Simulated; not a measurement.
## B_i (void) (+1) in a 126-atom cell of Si3N4 (P6_3/m)

Wanted: the geometry of B_i (void) at charge +1 in Si3N4 (P6_3/m), and the states that it brings. We take a cell of 126 host atoms with 1 B put in.

Program: an electronic-structure code. Level of theory: plane-wave PAW DFT, PBEsol; relaxation and single points of a defect supercell at fixed charge in a uniform background. Results are calculated unless marked as measured.

### Step 1. Set-up

The cell holds 127 atoms: 54 Si, 72 N and 1 B. Its edges and angles: a = 13.206 Å, b = 13.206 Å, c = 8.731 Å, α = 90.0°, β = 90.0°, γ = 120.0°. It derives from Si3N4 (space group P6_3/m). Nearest the centre at fractional (0.000, 1.000, 0.667): B127 at 0.00 Å, N121 at 2.52 Å, N117 at 2.52 Å, N112 at 2.52 Å, N76 at 2.52 Å, N69 at 2.52 Å, N84 at 2.52 Å, Si102 at 2.79 Å. The cell carries charge +1.

Known beforehand: the electronic dielectric constant, (4.29, 4.29, 4.37), and the static one, (8.29, 8.29, 8.25), from a response run on this crystal (DFPT, PBEsol) at that run's own cell.

The cell's shortest repeat is 8.7 Å.

### Step 2. Relaxing the atoms, PBEsol

Each atom starts 0.05 Å or so off its site in a random direction: a symmetric start keeps its symmetry, and would miss off-centre moves and Jahn–Teller distortions. Forces are taken at one point at (¼, ¼, ¼). The cell holds 1 electron fewer than the neutral one, with a uniform background that keeps it neutral on the whole.

qp1.relax/input.yaml

```yaml
crystal:
  lattice:
    - [11.43668588, 6.60297367, 0.0]
    - [-11.43668588, 6.60297367, 0.0]
    - [0.0, 0.0, 2.91025578]
  atoms:
    - { symbol: Si, position: [0.01950046, 0.80655545, 0.75] }
    - { symbol: Si, position: [0.3528338, 0.47322211, 0.75] }
    - { symbol: Si, position: [0.68616713, 0.13988878, 0.75] }
    - { symbol: Si, position: [0.21294502, 0.01950046, 0.25] }
    - { symbol: Si, position: [0.54627835, 0.68616713, 0.25] }
    - { symbol: Si, position: [0.87961168, 0.3528338, 0.25] }
    - { symbol: Si, position: [0.13988878, 0.45372165, 0.25] }
    - { symbol: Si, position: [0.47322211, 0.12038832, 0.25] }
    - { symbol: Si, position: [0.80655545, 0.78705498, 0.25] }
    - { symbol: Si, position: [0.19344455, 0.21294502, 0.75] }
    - { symbol: Si, position: [0.52677789, 0.87961168, 0.75] }
    - { symbol: Si, position: [0.86011122, 0.54627835, 0.75] }
    - { symbol: Si, position: [0.12038832, 0.6471662, 0.75] }
    - { symbol: Si, position: [0.45372165, 0.31383287, 0.75] }
    - { symbol: Si, position: [0.78705498, 0.98049954, 0.75] }
    - { symbol: Si, position: [0.31383287, 0.86011122, 0.25] }
    - { symbol: Si, position: [0.6471662, 0.52677789, 0.25] }
    - { symbol: Si, position: [0.98049954, 0.19344455, 0.25] }
    - { symbol: "N", position: [0.0, 0.66666667, 0.75] }
    - { symbol: "N", position: [0.33333333, 0.33333333, 0.75] }
    - { symbol: "N", position: [0.66666667, 0.0, 0.75] }
    - { symbol: "N", position: [0.0, 0.33333333, 0.25] }
    - { symbol: "N", position: [0.33333333, 0.0, 0.25] }
    - { symbol: "N", position: [0.66666667, 0.66666667, 0.25] }
    - { symbol: "N", position: [0.21345843, 0.45653274, 0.75] }
    - { symbol: "N", position: [0.54679176, 0.12319941, 0.75] }
    - { symbol: "N", position: [0.8801251, 0.78986608, 0.75] }
    - { symbol: "N", position: [0.09025902, 0.8801251, 0.25] }
    - { symbol: "N", position: [0.42359235, 0.54679176, 0.25] }
    - { symbol: "N", position: [0.75692569, 0.21345843, 0.25] }
    - { symbol: "N", position: [0.12319941, 0.57640765, 0.25] }
    - { symbol: "N", position: [0.45653274, 0.24307431, 0.25] }
    - { symbol: "N", position: [0.78986608, 0.90974098, 0.25] }
    - { symbol: "N", position: [0.21013392, 0.09025902, 0.75] }
    - { symbol: "N", position: [0.54346726, 0.75692569, 0.75] }
    - { symbol: "N", position: [0.87680059, 0.42359235, 0.75] }
    - { symbol: "N", position: [0.1198749, 0.21013392, 0.25] }
    - { symbol: "N", position: [0.45320824, 0.87680059, 0.25] }
    - { symbol: "N", position: [0.78654157, 0.54346726, 0.25] }
    - { symbol: "N", position: [0.24307431, 0.78654157, 0.75] }
    - { symbol: "N", position: [0.57640765, 0.45320824, 0.75] }
    - { symbol: "N", position: [0.90974098, 0.1198749, 0.75] }
  supercell: [1, 1, 3]
  defects: [{ interstitial: { symbol: B, position: [0.0, 1.0, 0.666667] } }]
total_charge: 1
basis:
  ecutwfc: 420
  xc_grid: 2
hamiltonian:
  xc: pbesol
  pseudopotentials: { kind: paw, paw: { folder: soft_1 }, xc_functional: pbe }
kpoints:
  mp_grid: { grid: [1, 1, 1], shift: [0.25, 0.25, 0.25] }
scf:
  occupations: { method: fixed }
  max_iter: 100
output:
  forces: true
  charged_corrections: { epsilon: [4.29, 4.29, 4.37], static_epsilon: [8.29, 8.29, 8.25] }
relax:
  f_tol: 0.02
  max_steps: 80
  random_displacement: { amplitude: 0.05, seed: 6140 }
checkpoint:
  write: "../qp1.relax.run"
  compress: false
  write_wavefunctions: true
  write_every: 100000
```

On the command line:

```console
dft run input.yaml --threads 4 --pin off --max-ram 15073MiB --backend cpu --events-out ev --progress --plain --runs-dir out
```

Numbers of over 12 decimals in the logs are rounded to 6 here.

Log:

```text
[... repeated set-up lines and file paths are left out, and long positions are rounded to six places ...]
Engine: dft, aarch64-unknown-linux-gnu
Pseudopotentials: kind: paw
Pseudopotential: Si, paw, valence charge 4, recommended cutoff 420 eV (normal), soft_1/Si.paw
Pseudopotential: N, paw, valence charge 5, recommended cutoff 420 eV (normal), soft_1/N.paw
Pseudopotential: B, paw, valence charge 3, recommended cutoff 420 eV (normal), soft_1/B.paw
Functional definition: PBEsol
  exchange = pbesol_x
  correlation = pbesol_c
Crystal: 127 atoms, lattice volume = 1318.628 Å³
Basis set: ecut = 420 eV, 25805 PW (Γ), exchange–correlation on 180×180×120 points (8 copies of the dense FFT grid, shifted against one another)
Bands: 416, of which v1, the nominal top of the filled ones, is band 289 counted from 1 (288 counted from 0)
Symmetry: 1 space group operations
k-points: 1
Non-local potential: Si, projectors of the file, l = 0: 2, l = 1: 2, l = 2: 1
Non-local potential: N, projectors of the file, l = 0: 2, l = 1: 2, l = 2: 1
Non-local potential: B, projectors of the file, l = 0: 2, l = 1: 2, l = 2: 1
PAW form: soft (Blöchl's): semilocal exchange-correlation on the pseudo side does not see the compensation charge
PAW frozen core: Si, regenerated for the run's functional, and the local potential with it (the file was generated under x = pbe(κ = 0.804, μ = 0.219515), c = pbe(β = 0.066725))
PAW frozen core: N, regenerated for the run's functional, and the local potential with it (the file was generated under x = pbe(κ = 0.804, μ = 0.219515), c = pbe(β = 0.066725))
PAW frozen core: B, regenerated for the run's functional, and the local potential with it (the file was generated under x = pbe(κ = 0.804, μ = 0.219515), c = pbe(β = 0.066725))
PAW one-centre angular grid: Si, 110 points (default); XC on 64 Gauss nodes
PAW one-centre angular grid: N, 110 points (default); XC on 64 Gauss nodes
PAW one-centre angular grid: B, 110 points (default); XC on 64 Gauss nodes
Initial density: superposition of atomic densities (chi_scale 0.1, normalization cell, long waves kept (reshape's long-wave potential 0.14 eV rms))
Initial wavefunctions: pseudopotential atomic-orbital guess
Functional: x = pbesol(κ = 0.804, μ = 0.123457), c = pbesol(β = 0.046)
SCF iter   1: F=—  HF=-61214.678463 eV  |F-HF|=—  |Δ(HF+E_count)|=         —  Δρ=1.50e-1  dr2=3.12e2  ethr=3.10e-3  ⟨swp⟩=6.0  Hψ=1654  notcnv=0  defer=124
preconditioner: auto → Resta (q_TF=auto, 2.378 Å⁻¹)  ε∞=3.6  [insulator: Δε(μ)=3.507 eV  Ē_g=15.308 eV  n_scr=282 (ndim 8)  ℏωp=24.6 eV  f_vac=0.008  ε∞_Penn≈3.6]
SCF iter   2: F=—  HF=-61119.785197 eV  |F-HF|=—  |Δ(HF+E_count)|=    9.49e1  Δρ=4.87e-2  dr2=1.78e1  ethr=3.10e-3  ⟨swp⟩=4.0  Hψ=943  notcnv=0  defer=124
SCF iter   3: F=—  HF=-61116.450697 eV  |F-HF|=—  |Δ(HF+E_count)|=    3.33e0  Δρ=2.39e-2  dr2=4.17e0  ethr=3.08e-3  ⟨swp⟩=1.0  Hψ=424  notcnv=0  defer=124
SCF iter   4: F=—  HF=-61115.830662 eV  |F-HF|=—  |Δ(HF+E_count)|=   6.20e-1  Δρ=2.97e-3  dr2=1.27e-1  ethr=7.22e-4  ⟨swp⟩=3.0  Hψ=587  notcnv=0  defer=125
SCF iter   5: F=—  HF=-61115.837427 eV  |F-HF|=—  |Δ(HF+E_count)|=   6.77e-3  Δρ=1.39e-3  dr2=2.93e-2  ethr=2.19e-5  ⟨swp⟩=3.0  Hψ=582  notcnv=0  defer=125
SCF iter   6: F=—  HF=-61115.850380 eV  |F-HF|=—  |Δ(HF+E_count)|=   1.30e-2  Δρ=4.69e-4  dr2=4.09e-3  ethr=5.07e-6  ⟨swp⟩=3.0  Hψ=546  notcnv=0  defer=125
SCF iter   7: F=—  HF=-61115.852632 eV  |F-HF|=—  |Δ(HF+E_count)|=   2.25e-3  Δρ=2.45e-4  dr2=1.01e-3  ethr=7.08e-7  ⟨swp⟩=2.0  Hψ=635  notcnv=0  defer=125
SCF iter   8: F=—  HF=-61115.853113 eV  |F-HF|=—  |Δ(HF+E_count)|=   4.82e-4  Δρ=6.30e-5  dr2=7.63e-5  ethr=1.75e-7  ⟨swp⟩=2.0  Hψ=585  notcnv=0  defer=125
SCF iter   9: F=—  HF=-61115.853290 eV  |F-HF|=—  |Δ(HF+E_count)|=   1.77e-4  Δρ=3.35e-5  dr2=1.53e-5  ethr=1.73e-9  ⟨swp⟩=5.0  Hψ=1414  notcnv=0
SCF iter  10: F=-61115.853294 eV  HF=-61115.853293 eV  |F-HF|=1.35e-7  |Δ(HF+E_count)|=   3.67e-6  Δρ=1.04e-5  dr2=1.46e-6  ethr=1.73e-9  ⟨swp⟩=4.0  Hψ=1183  notcnv=0
SCF 1 converged in 10 iterations: F = -61115.853294 eV  dr2 = 1.46e-6
  greatest PAW one-centre occupation: 0.797 electrons in one spin orbital (limit 2), on the N atom at site 116 (counted from 0), in its partial waves of l = 0
relax step   1: F+E_penalty+E_count = -61115.85329360 eV  Δ(F+E_penalty+E_count) = +0.000e0 eV  max|allowed force component| = 3.531e0 eV/Å  Δτ_max = 0.0000 Å  (10 SCF iters, dr2 threshold 1.00e-5 eV, accepted)
[... the SCF cycles and remarks between the steps are left out from here to the last step ...]
relax step   2: F+E_penalty+E_count = -61119.16955321 eV  Δ(F+E_penalty+E_count) = -3.316e0 eV  max|allowed force component| = 1.846e0 eV/Å  Δτ_max = 0.1285 Å  (6 SCF iters, dr2 threshold 1.00e-4 eV, accepted)
relax step   3: F+E_penalty+E_count = -61120.91732037 eV  Δ(F+E_penalty+E_count) = -1.748e0 eV  max|allowed force component| = 2.520e-1 eV/Å  Δτ_max = 0.0788 Å  (6 SCF iters, dr2 threshold 1.00e-4 eV, accepted)
relax step   4: F+E_penalty+E_count = -61120.97893053 eV  Δ(F+E_penalty+E_count) = -6.161e-2 eV  max|allowed force component| = 1.864e-1 eV/Å  Δτ_max = 0.0474 Å  (6 SCF iters, dr2 threshold 3.97e-6 eV, accepted)
relax step   5: F+E_penalty+E_count = -61121.00336968 eV  Δ(F+E_penalty+E_count) = -2.444e-2 eV  max|allowed force component| = 1.458e-1 eV/Å  Δτ_max = 0.0495 Å  (6 SCF iters, dr2 threshold 2.17e-6 eV, accepted)
relax step   6: F+E_penalty+E_count = -61121.03428708 eV  Δ(F+E_penalty+E_count) = -3.092e-2 eV  max|allowed force component| = 2.481e-1 eV/Å  Δτ_max = 0.1325 Å  (6 SCF iters, dr2 threshold 1.16e-5 eV, accepted)
relax step   7: F+E_penalty+E_count = -61121.09002800 eV  Δ(F+E_penalty+E_count) = -5.574e-2 eV  max|allowed force component| = 3.358e-1 eV/Å  Δτ_max = 0.1956 Å  (6 SCF iters, dr2 threshold 3.77e-5 eV, accepted)
relax step   8: F+E_penalty+E_count = -61121.15005666 eV  Δ(F+E_penalty+E_count) = -6.003e-2 eV  max|allowed force component| = 3.364e-1 eV/Å  Δτ_max = 0.1231 Å  (5 SCF iters, dr2 threshold 1.00e-4 eV, accepted)
relax step   9: F+E_penalty+E_count = -61121.17995913 eV  Δ(F+E_penalty+E_count) = -2.990e-2 eV  max|allowed force component| = 2.103e-1 eV/Å  Δτ_max = 0.0595 Å  (4 SCF iters, dr2 threshold 1.00e-4 eV, accepted)
relax step  10: F+E_penalty+E_count = -61121.19348207 eV  Δ(F+E_penalty+E_count) = -1.352e-2 eV  max|allowed force component| = 2.345e-1 eV/Å  Δτ_max = 0.1395 Å  (6 SCF iters, dr2 threshold 1.73e-5 eV, accepted)
relax step  11: F+E_penalty+E_count = -61121.26725336 eV  Δ(F+E_penalty+E_count) = -7.377e-2 eV  max|allowed force component| = 3.221e-1 eV/Å  Δτ_max = 0.2000 Å  (6 SCF iters, dr2 threshold 2.15e-5 eV, accepted)
relax step  12: F+E_penalty+E_count = -61121.34701696 eV  Δ(F+E_penalty+E_count) = -7.976e-2 eV  max|allowed force component| = 1.857e-1 eV/Å  Δτ_max = 0.2000 Å  (5 SCF iters, dr2 threshold 1.00e-4 eV, accepted)
relax step  13: F+E_penalty+E_count = -61121.35530107 eV  Δ(F+E_penalty+E_count) = -8.284e-3 eV  max|allowed force component| = 5.537e-2 eV/Å  Δτ_max = 0.0609 Å  (5 SCF iters, dr2 threshold 1.15e-5 eV, accepted)
relax step  14: F+E_penalty+E_count = -61121.35575813 eV  Δ(F+E_penalty+E_count) = -4.571e-4 eV  max|allowed force component| = 3.197e-2 eV/Å  Δτ_max = 0.0135 Å  (6 SCF iters, accepted)
SCF iter   1: F=—  HF=-61121.356906 eV  |F-HF|=—  |Δ(HF+E_count)|=         —  Δρ=1.81e-4  dr2=4.43e-4  ethr=9.52e-7  ⟨swp⟩=5.0  Hψ=796  notcnv=0  defer=125
SCF iter   2: F=—  HF=-61121.356806 eV  |F-HF|=—  |Δ(HF+E_count)|=   9.94e-5  Δρ=8.99e-5  dr2=9.00e-5  ethr=7.66e-8  ⟨swp⟩=2.0  Hψ=478  notcnv=0  defer=122
SCF iter   3: F=—  HF=-61121.356022 eV  |F-HF|=—  |Δ(HF+E_count)|=   7.85e-4  Δρ=2.54e-5  dr2=8.03e-6  ethr=1.56e-8  ⟨swp⟩=2.0  Hψ=512  notcnv=0  defer=121
SCF iter   4: F=—  HF=-61121.356020 eV  |F-HF|=—  |Δ(HF+E_count)|=   1.41e-6  Δρ=1.00e-5  dr2=1.37e-6  ethr=1.39e-9  ⟨swp⟩=2.0  Hψ=584  notcnv=0  defer=121
SCF iter   5: F=-61121.356020 eV  HF=-61121.356020 eV  |F-HF|=1.62e-9  |Δ(HF+E_count)|=   2.35e-7  Δρ=2.42e-6  dr2=9.40e-8  ethr=1.73e-11  ⟨swp⟩=3.0  Hψ=1582  notcnv=0
SCF 15 converged in 5 iterations: F = -61121.356020 eV  dr2 = 9.40e-8
relax step  15: F+E_penalty+E_count = -61121.35602025 eV  Δ(F+E_penalty+E_count) = -2.621e-4 eV  max|allowed force component| = 7.173e-3 eV/Å  Δτ_max = 0.0078 Å  (5 SCF iters, accepted)
NSCF: frozen V_eff on 1 k-points
the band table was solved once a step of the walk had ended and its energy, with any forces and stress, was formed, with the checks that follow a solve (2122 applications of the Hamiltonian). They found nothing against the state; [...]
SCF converged after 5 iterations
Free energy (F): -61121.356020 eV
Harris-Foulkes:  -61121.356020 eV  (|F-HF|=1.62e-9)
Internal energy: -61121.356020 eV  (E = F + TS)
E sigma→0 (E₀):  -61121.356020 eV
Fermi energy:    8.752356 eV
--- Per-component energies (eV) ---
  E_band       = 521.636432
  E_kinetic    = 11976.303205
  E_local      = -18060.193983  (includes V_loc(G=0)·N_el)
  E_nonlocal   = 3681.476275
  E_hartree    = 6339.146080
  E_xc         = -7394.821999
  E_vxc        = -8155.035529  (∫ρ·V_xc dr)
  E_paw        = -35868.754392  (= ΣΔE_a)
  E_vpaw       = -1599.269499  (= ΣTr[D̂ρ^β])
  E_aug_tail   = 0.064565  (compensation charges beyond the density's cutoff)
  E_ewald      = -21798.317874
  E_core_change = 3.742103  (= ΣΔE_core)
  E_smearing   = -0.000000  (= −TS)
  E_closure    = -0.000000  (closes the sum)
  E_deformation_potential = 16.381094  (in the stress; not in F)
  Σ components = -61121.356020   (vs F -61121.356020, Δ=0.00e0)
--- Forces (eV/Å), atoms counted from 1 ---
  atom   1  Si    -0.00102860    -0.00281955    -0.00203342
  atom   2  Si    -0.00128070     0.00268187    -0.00064766
  [... 66 atoms left out ...]
  atom  69  N      0.00452227     0.00422335    -0.00004794
  [... 6 atoms left out ...]
  atom  76  N      0.00087602    -0.00515326     0.00053587
  [... 7 atoms left out ...]
  atom  84  N      0.00175306     0.00204618    -0.00004906
  [... 3 atoms left out ...]
  atom  88  Si    -0.00543534    -0.00112765    -0.00269049
  [... 4 atoms left out ...]
  atom  93  Si    -0.00514135    -0.00156879     0.00117732
  [... 8 atoms left out ...]
  atom 102  Si    -0.00015143    -0.00257639     0.00377080
  [... 9 atoms left out ...]
  atom 112  N      0.00048101    -0.00019596     0.00020102
  [... 4 atoms left out ...]
  atom 117  N      0.00200535     0.00067331    -0.00166748
  [... 3 atoms left out ...]
  atom 121  N      0.00051033    -0.00127474     0.00166847
  [... 5 atoms left out ...]
  atom 127  B      0.00411326    -0.00149684    -0.00046835
  max |Σ_I F_I| component: 7.31e-5 eV/Å
--- Charged-cell corrections in eV (Makov–Payne, q = +1.000 e, ε = [8.290, 8.290, 8.250]) ---
  F (periodic)     = -61121.356020  (uncorrected; the corrections below are reported, never added to it)
  E_corr1          = +0.218289  (monopole, q²α_M/2ε̄L, of the cell on which ε is isotropic)
  F Makov-Payne    = -61121.137731  (F + E_corr1; no measured alignment; for a localised charge, not one spread in a band: unchecked)
  no potential alignment in this run, which stands beside a crystal: run the host's input off dft write-host-input, and read the two finished runs by dft place-levels (neither reads a slab, a wire or a sheet, whose cell leaves a vacuum)
--- Band table (eV) ---
  k-point 0: bands = ["-10.1447", "-9.6589", "-9.5547", "-9.4055", [... 408 left out ...] "17.1828", "17.2207", "17.2373", "17.2639"]
--- Relaxed structure (15 steps of the walk, 15 accepted, 0 SCFs on fresh bases) ---
  F+E_penalty+E_count = -61121.35602025 eV   max|allowed force component| = 7.173e-3 eV/Å
  atoms:
    - { symbol: Si, position: [0.017597, 0.805269, 0.249082] }
    - { symbol: Si, position: [0.352340, 0.473462, 0.249966] }
    [... 66 atoms left out ...]
    - { symbol: N, position: [0.874207, 0.778894, 0.583509] }
    [... 6 atoms left out ...]
    - { symbol: N, position: [0.192630, 0.082545, 0.583576] }
    [... 7 atoms left out ...]
    - { symbol: N, position: [0.905270, 0.123146, 0.583520] }
    [... 3 atoms left out ...]
    - { symbol: Si, position: [0.214684, 0.016786, 0.757264] }
    [... 4 atoms left out ...]
    - { symbol: Si, position: [0.805166, 0.785406, 0.749841] }
    [... 8 atoms left out ...]
    - { symbol: Si, position: [0.977104, 0.193765, 0.750171] }
    [... 9 atoms left out ...]
    - { symbol: N, position: [0.089451, 0.880016, 0.749654] }
    [... 4 atoms left out ...]
    - { symbol: N, position: [0.789542, 0.908765, 0.749788] }
    [... 3 atoms left out ...]
    - { symbol: N, position: [0.118446, 0.210880, 0.750013] }
    [... 5 atoms left out ...]
    - { symbol: B, position: [0.058097, 0.018480, 0.583918] }
```

It took 5.6 min on 4 threads of Arm Neoverse V2, shared host; peak memory 3.1 GiB.

Relaxation path:

```tsv
step	energy less that of the first step (eV)	largest force component (eV/Å)
1	0.0000	3.5315
2	-3.3163	1.8460
3	-5.0640	0.2520
4	-5.1256	0.1864
5	-5.1501	0.1458
6	-5.1810	0.2481
7	-5.2367	0.3358
8	-5.2968	0.3364
9	-5.3267	0.2103
10	-5.3402	0.2346
11	-5.4140	0.3221
12	-5.4937	0.1857
13	-5.5020	0.0554
14	-5.5025	0.0320
15	-5.5027	0.0072
```

The atoms that moved most (Å, from the sites as typed, ahead of the random displacement, the mean shift of all atoms taken out):

```tsv
atom	dx	dy	dz	length
B127	0.454	0.507	-0.719	0.990
N76	-0.112	-0.165	0.006	0.199
Si52	-0.141	0.105	0.006	0.176
N69	0.058	-0.110	0.005	0.125
N84	-0.088	-0.006	0.006	0.089
Si88	0.051	-0.005	0.067	0.085
Si46	0.051	-0.005	-0.056	0.076
Si60	-0.042	-0.019	0.006	0.046
```

The largest force component ends at 0.0072 eV/Å, within the tolerance of 0.02 eV/Å. The energy fell by 5.50 eV, counted from the randomly displaced start.

Neighbours of B127 at the end:

```tsv
atom	distance (Å)
N76	1.539
Si52	2.423
N112	2.523
N70	2.528
Si88	2.572
Si46	2.575
Si43	2.608
N121	2.677
N79	2.681
```

Among the atoms that came to bonding distance: N76–B127 1.54 Å (from 2.52).

(Part 1 of 2 ends here.)

[Logs are printed without paths, hosts, clocks, repeated set-up lines and the standing remarks that a program may print on its own settings, such as how far it seeks lower states.]

[Hosts, paths, dates, database ids (printed as entryN), source tags and the programs' standing remarks are cut or masked in the printed files.]

[A defect's name tells the site on which it was built; relaxed atoms can leave that site.]

[For some hosts the program warned that the k-mesh of the response run may be too coarse for force constants and the static dielectric constant; such warnings are not shown here.]
